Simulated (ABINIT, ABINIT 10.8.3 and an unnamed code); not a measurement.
# LiH2N (P-42_1m): one GW calculation in two programs

Wanted: a cross-check of GW on LiH2N (P-42_1m) between programs and kinds of potentials.

Method: LDA and many-body steps on it, plane waves, in ABINIT 10.8.3 and the unnamed code.

Most raw output is cut from this account.

## Step 1: Starting point

Symmetry: P-42_1m, No. 113, tetragonal system. The conventional cell has a = 3.550 Å, b = 3.550 Å, c = 4.748 Å, α = 90.00°, β = 90.00°, γ = 90.00°. Nearest to Li lie 4 N at 2.06 Å. H has 1 N at 1.02 Å nearest. Nearest to N lie 2 H at 1.02 Å and 4 Li at 2.06 Å. Farther neighbours and most contacts between anions are not listed.

The cell and positions are those that the Materials Project relaxed with its own functionals (PBE, PBE+U or r2SCAN), kept fixed.

## Step 2: Empty states on the mesh, 4×4×2 mesh, 115 bands

This step: ABINIT 10.8.3; DFT, LDA, plane waves, norm-conserving pseudopotentials.

The sums over transitions need many empty states on a uniform mesh; this step solves for them.

Input file run.abi:

```
acell 3*1.0 Angstrom
rprim 
  3.549629640000 0.000000000000 0.000000000000
  0.000000000000 3.549629640000 0.000000000000
  0.000000000000 0.000000000000 4.747717750000
ntypat 3
znucl 3 1 7
natom 8
typat 1 1 2 2 2 2 3 3
xred 
  0.500000000000 0.500000000000 0.000000000000
  0.000000000000 0.000000000000 0.000000000000
  0.155680380000 0.655680380000 0.640877360000
  0.344319620000 0.155680380000 0.359122640000
  0.844319620000 0.344319620000 0.640877360000
  0.655680380000 0.844319620000 0.359122640000
  0.000000000000 0.500000000000 0.780522380000
  0.500000000000 0.000000000000 0.219477620000
pp_dirpath "pseudos"
pseudos "Li.upf, H.upf, N.upf"
ecut 36
ngkpt 4 4 2
nshiftk 1
shiftk 0 0 0
kptopt 1
chksymbreak 0
irdden 1
istwfk *1
nband 115
prtvol 0
optdriver 6
gwr_task "HDIAGO"
paral_kgb 0
occopt 1
indata_prefix "in"
outdata_prefix "out"
tmpdata_prefix "tmp"
```

The run is started by

```sh
> OMP_NUM_THREADS=1 mpirun -n 4 abinit run.abi > log
```

Hardware: 4 MPI ranks of Intel Xeon Platinum 8259CL at 2.50GHz (Skylake/Cascade Lake), shared host.

This step gave:

* gap: 3.308 eV
* k of the valence top: 0, 0, 0
* k of the conduction bottom: 0, 0, 0
* least direct gap: 3.308 eV
* k points computed: 12
* lowest point of the top converged band, above the valence top: 72.5605 eV

On this mesh the gap is 3.308 eV.

The density comes from a self-consistent run that is not shown.

## Step 3: Screening, 4×4×2 mesh, 49 bands, screening to 114.3 eV

The RPA dielectric matrix is built and inverted for each q.

This step: RPA screening on LDA, plane waves, norm-conserving pseudopotentials.

run.abi, as its differences from that of step 2:

```diff
@@ -26,10 +26,11 @@
 chksymbreak 0
-irdden 1
 istwfk *1
-nband 115
-prtvol 0
-optdriver 6
-gwr_task "HDIAGO"
-paral_kgb 0
 occopt 1
+irdwfk 1
+optdriver 3
+nband 49
+ecuteps 4.2
+inclvkb 2
+awtr 1
+symchi 1
 indata_prefix "in"
```

This step gave:

* ε∞ with local fields, on this mesh, along the program's q direction: 2.792
* the same without local fields: 3.107
* plasma frequency: 21.47 eV
* plane waves in the screening matrix: 157

Local fields lower ε∞ by 10 %. On a Γ-centred mesh this coarse the value itself is usually too large, while a short band sum pulls it down.

## Step 4: ABINIT, norm-conserving, Godby-Needs plasmon pole

The self-energy is evaluated for the states that the input lists, and the levels follow from it, in one-shot runs by the linearised quasiparticle equation.

This step: G0W0 on LDA, plane waves, norm-conserving pseudopotentials.

run.abi, as its differences from that of step 3:

```diff
@@ -29,8 +29,15 @@
 irdwfk 1
-optdriver 3
+optdriver 4
 nband 49
+gwcalctyp 0
+ecutsigx 36
+symsigma 1
+nkptgw 1
+kptgw 
+  0.0000000000 0.0000000000 0.0000000000
+bdgw 
+  9 12
 ecuteps 4.2
-inclvkb 2
-awtr 1
-symchi 1
+irdscr 1
+ppmodel 1
 indata_prefix "in"
```

This step gave:

```
G0W0 gap on the points computed              : 5.564 eV
starting gap on the mesh                     : 3.308 eV
k of the valence top                         : 0, 0, 0
k of the conduction bottom                   : 0, 0, 0
Z at the valence top                         : 0.795
Z at the conduction bottom                   : 0.844
least direct G0W0 gap on the computed points : 5.564 eV
```

The gap on the mesh goes from 3.31 eV to 5.56 eV, a correction of +2.26 eV.

## Step 5: Screening, 4×4×2 mesh, 49 bands, screening to 114.3 eV

This step: RPA screening on LDA, plane waves, norm-conserving pseudopotentials.

run.abi, as its differences from that of step 4:

```diff
@@ -29,15 +29,14 @@
 irdwfk 1
-optdriver 4
+optdriver 3
 nband 49
-gwcalctyp 0
-ecutsigx 36
-symsigma 1
-nkptgw 1
-kptgw 
-  0.0000000000 0.0000000000 0.0000000000
-bdgw 
-  9 12
 ecuteps 4.2
-irdscr 1
-ppmodel 1
+inclvkb 2
+awtr 1
+symchi 1
+gwcalctyp 2
+nfreqre 16
+freqremax 40 eV
+nfreqim 8
+spmeth 1
+nomegasf 120
 indata_prefix "in"
```

Numbers from this step:

```
ε∞ with local fields, on this mesh, along the program's q direction : 2.801
the same without local fields                                       : 3.116
plasma frequency                                                    : 21.47 eV
plane waves in the screening matrix                                 : 157
```

## Step 6: ABINIT, norm-conserving, contour deformation

This step: G0W0 on LDA, plane waves, norm-conserving pseudopotentials.

run.abi, as its differences from that of step 5:

```diff
@@ -29,14 +29,14 @@
 irdwfk 1
-optdriver 3
+optdriver 4
 nband 49
+gwcalctyp 2
+ecutsigx 36
+symsigma 1
+nkptgw 1
+kptgw 
+  0.0000000000 0.0000000000 0.0000000000
+bdgw 
+  9 12
 ecuteps 4.2
-inclvkb 2
-awtr 1
-symchi 1
-gwcalctyp 2
-nfreqre 16
-freqremax 40 eV
-nfreqim 8
-spmeth 1
-nomegasf 120
+irdscr 1
 indata_prefix "in"
```

Numbers from this step:

```yaml
g0w0_gap_on_the_points_computed: 5.543 eV
starting_gap_on_the_mesh: 3.308 eV
k_of_the_valence_top: 0, 0, 0
k_of_the_conduction_bottom: 0, 0, 0
z_at_the_valence_top: 0.769
z_at_the_conduction_bottom: 0.828
least_direct_g0w0_gap_on_the_computed_points: 5.543 eV
```

Against G0W0 in ABINIT (4×4×2 mesh, 49 bands, screening to 114.3 eV, Godby-Needs plasmon pole), the gap moves by −0.021 eV.

## Step 7: unnamed code, norm-conserving, Godby-Needs plasmon pole

This step: unnamed code; G0W0 on LDA, plane waves, norm-conserving pseudopotentials.

G0W0 replaces the xc potential by the self-energy, built once from these orbitals. Only a window of levels is corrected, while the sums run over the empty bands that the input names.

Input file input.yaml:

```yaml
crystal:
  lattice:
    - [3.54962964, 0.0, 0.0]
    - [0.0, 3.54962964, 0.0]
    - [0.0, 0.0, 4.74771775]
  atoms:
    - { symbol: Li, position: [0.5, 0.5, 0.0] }
    - { symbol: Li, position: [0.0, 0.0, 0.0] }
    - { symbol: H, position: [0.15568038, 0.65568038, 0.64087736] }
    - { symbol: H, position: [0.34431962, 0.15568038, 0.35912264] }
    - { symbol: H, position: [0.84431962, 0.34431962, 0.64087736] }
    - { symbol: H, position: [0.65568038, 0.84431962, 0.35912264] }
    - { symbol: "N", position: [0.0, 0.5, 0.78052238] }
    - { symbol: "N", position: [0.5, 0.0, 0.21947762] }
kpoints:
  mp_grid: { grid: [4, 4, 2] }
hamiltonian:
  xc: lda
  pseudopotentials: { kind: nc, accuracy: standard }
scf:
  occupations: { method: fixed }
gw:
  n_empty_bands: 39
  ecut_chi: 114.29
  qp_bands: [v2, c2]
  qp_kpoints: [[0.0, 0.0, 0.0]]
  screening: { model: godby_needs }
  pair_densities: pseudo
  plasmon_pole_fit_frequency: 21.4707
basis:
  ecutwfc: 979.61
```

The run is started by

```sh
> dft run input.yaml --threads 4 --pin off --max-ram 7372MiB --backend cpu --events-out ev --progress --plain --runs-dir out
```

Run time: 3.8 s. Hardware: 4 threads; peak memory 0.49 GiB; 13 s of CPU time.

Numbers from this step:

* G0W0 gap on the points computed: 5.607 eV
* starting gap on the mesh: 3.308 eV
* Z at the valence top: 0.7931
* Z at the conduction bottom: 0.8414
* k of the valence top: 0, 0, 0
* k of the conduction bottom: 0, 0, 0
* gap by the linearised equation: 5.625 eV

Against G0W0 in ABINIT (4×4×2 mesh, 49 bands, screening to 114.3 eV, Godby-Needs plasmon pole), the gap moves by +0.043 eV.

## Step 8: unnamed code, PAW, contour deformation

This step: G0W0 on LDA, plane waves, PAW.

input.yaml, as its differences from that of step 7:

```diff
@@ -18,3 +18,2 @@
   xc: lda
-  pseudopotentials: { kind: nc, accuracy: standard }
 scf:
@@ -26,6 +25,2 @@
   qp_kpoints: [[0.0, 0.0, 0.0]]
-  screening: { model: godby_needs }
-  pair_densities: pseudo
-  plasmon_pole_fit_frequency: 21.4707
-basis:
-  ecutwfc: 979.61
+  screening: { model: contour_deformation }
```

Elapsed: 2.5 s, on 4 threads; peak memory 0.37 GiB; 7.8 s of CPU time.

Numbers from this step:

| Item | Value |
| --- | --- |
| G0W0 gap on the points computed | 5.490 eV |
| starting gap on the mesh | 3.324 eV |
| Z at the valence top | 0.7717 |
| Z at the conduction bottom | 0.8303 |
| k of the valence top | 0, 0, 0 |
| k of the conduction bottom | 0, 0, 0 |
| gap by the linearised equation | 5.522 eV |

Against G0W0 in ABINIT (4×4×2 mesh, 49 bands, screening to 114.3 eV, contour deformation), the gap moves by −0.053 eV.

## Step 9: unnamed code, norm-conserving, contour deformation

This step: G0W0 on LDA, plane waves, norm-conserving pseudopotentials.

input.yaml, as its differences from that of step 8:

```diff
@@ -18,2 +18,3 @@
   xc: lda
+  pseudopotentials: { kind: nc, accuracy: standard }
 scf:
@@ -26 +27,4 @@
   screening: { model: contour_deformation }
+  pair_densities: pseudo
+basis:
+  ecutwfc: 979.61
```

Run time: 4.6 s. Hardware: 4 threads; peak memory 0.5 GiB; 16 s of CPU time.

Numbers from this step:

- G0W0 gap on the points computed: 5.576 eV
- starting gap on the mesh: 3.308 eV
- k of the valence top: 0, 0, 0
- k of the conduction bottom: 0, 0, 0
- gap by the linearised equation: 5.610 eV

Against G0W0 in ABINIT (4×4×2 mesh, 49 bands, screening to 114.3 eV, contour deformation), the gap moves by +0.033 eV.

## Step 10: Side by side

Times are wall times on the hardware named with each run, good to a factor of about two.

```csv
run,mesh,bands,screening cutoff (eV),DFT gap (eV),gap on the mesh (eV),direct (eV),ε∞ used,time
"ABINIT, norm-conserving, Godby-Needs plasmon pole",4×4×2,49,114.3,3.308,5.564,5.564,2.79,-
"ABINIT, norm-conserving, contour deformation",4×4×2,49,114.3,3.308,5.543,5.543,2.80,-
"unnamed code, norm-conserving, Godby-Needs plasmon pole",4×4×2,49,114.29,3.308,5.607,-,2.83,3.8 s
"unnamed code, PAW, contour deformation",4×4×2,49,114.29,3.324,5.490,-,2.83,2.5 s
"unnamed code, norm-conserving, contour deformation",4×4×2,49,114.29,3.308,5.576,-,2.83,4.6 s
```

## Step 11: Summary of results

| Item | Value |
| --- | --- |
| ABINIT, norm-conserving, Godby-Needs plasmon pole | 5.564 eV |
| ABINIT, norm-conserving, contour deformation | 5.543 eV |
| unnamed code, norm-conserving, Godby-Needs plasmon pole | 5.607 eV |
| unnamed code, PAW, contour deformation | 5.490 eV |
| unnamed code, norm-conserving, contour deformation | 5.576 eV |
| known limits | not at the basis limit; coarse k mesh |

In words: unnamed code, norm-conserving, Godby-Needs plasmon pole lies +0.043 eV from ABINIT, norm-conserving, Godby-Needs plasmon pole; the starts differ by −0.0002 eV and the shifts by +0.043 eV. The unnamed code solves the quasiparticle equation for its root while ABINIT linearises it; linearised, the unnamed code gives 5.625 eV, +0.061 eV from ABINIT. The unnamed code, PAW, contour deformation lies −0.053 eV from ABINIT, norm-conserving, contour deformation; the starts differ by +0.015 eV and the shifts by −0.068 eV. The unnamed code solves the quasiparticle equation for its root while ABINIT linearises it; linearised, the unnamed code gives 5.522 eV, −0.021 eV from ABINIT. The unnamed code, norm-conserving, contour deformation lies +0.033 eV from ABINIT, norm-conserving, contour deformation; the starts differ by −0.0002 eV and the shifts by +0.033 eV. The unnamed code solves the quasiparticle equation for its root while ABINIT linearises it; linearised, the unnamed code gives 5.610 eV, +0.067 eV from ABINIT. Rows with PAW differ in potentials and in the treatment of core-valence exchange; only pairs with norm-conserving files and the same frequency model test the programs themselves. The unnamed code builds its density on the GW mesh itself and its time holds the whole chain; ABINIT read a density from a denser mesh. Bands and cutoff are finite, so the gap is not at the basis limit. The miss can reach some tenths of an eV and take either sign; the mesh is an error of its own. In the G0W0 runs levels were corrected at 1 k point alone, so a gap called «on the mesh» is the least over those, and an edge elsewhere would be missed. The 4×4×2 mesh is coarse for this cell (its supercell is 9 Å along the shortest edge). The RPA ε∞ on it, from the LDA start, is 2.72 and 2.89; such meshes misread the long-range screening, most where the gap is narrow.

[Paths, hosts, dates, memory and timing lines, banners, echoed tables and standing remarks are left out of the program output.]

[Logs are printed without paths, hosts, clocks, repeated set-up lines and the standing remarks that a program may print on its own settings, such as how far it seeks lower states.]

[Runs of the session that timed out or met a known fault of the program may be left out.]

[Hosts, paths, dates, database ids (printed as entryN), source tags and the programs' standing remarks are cut or masked in the printed files.]

[G0W0 gaps are taken among the corrected bands and points alone; a level outside them can change the order at an edge.]

[Where the unnamed code stands beside ABINIT at settings called matched, ABINIT's density can come from a denser mesh and the files from another edition; pairs whose starting gaps differed by over 0.03 eV were left out, so agreement reads better than it is.]
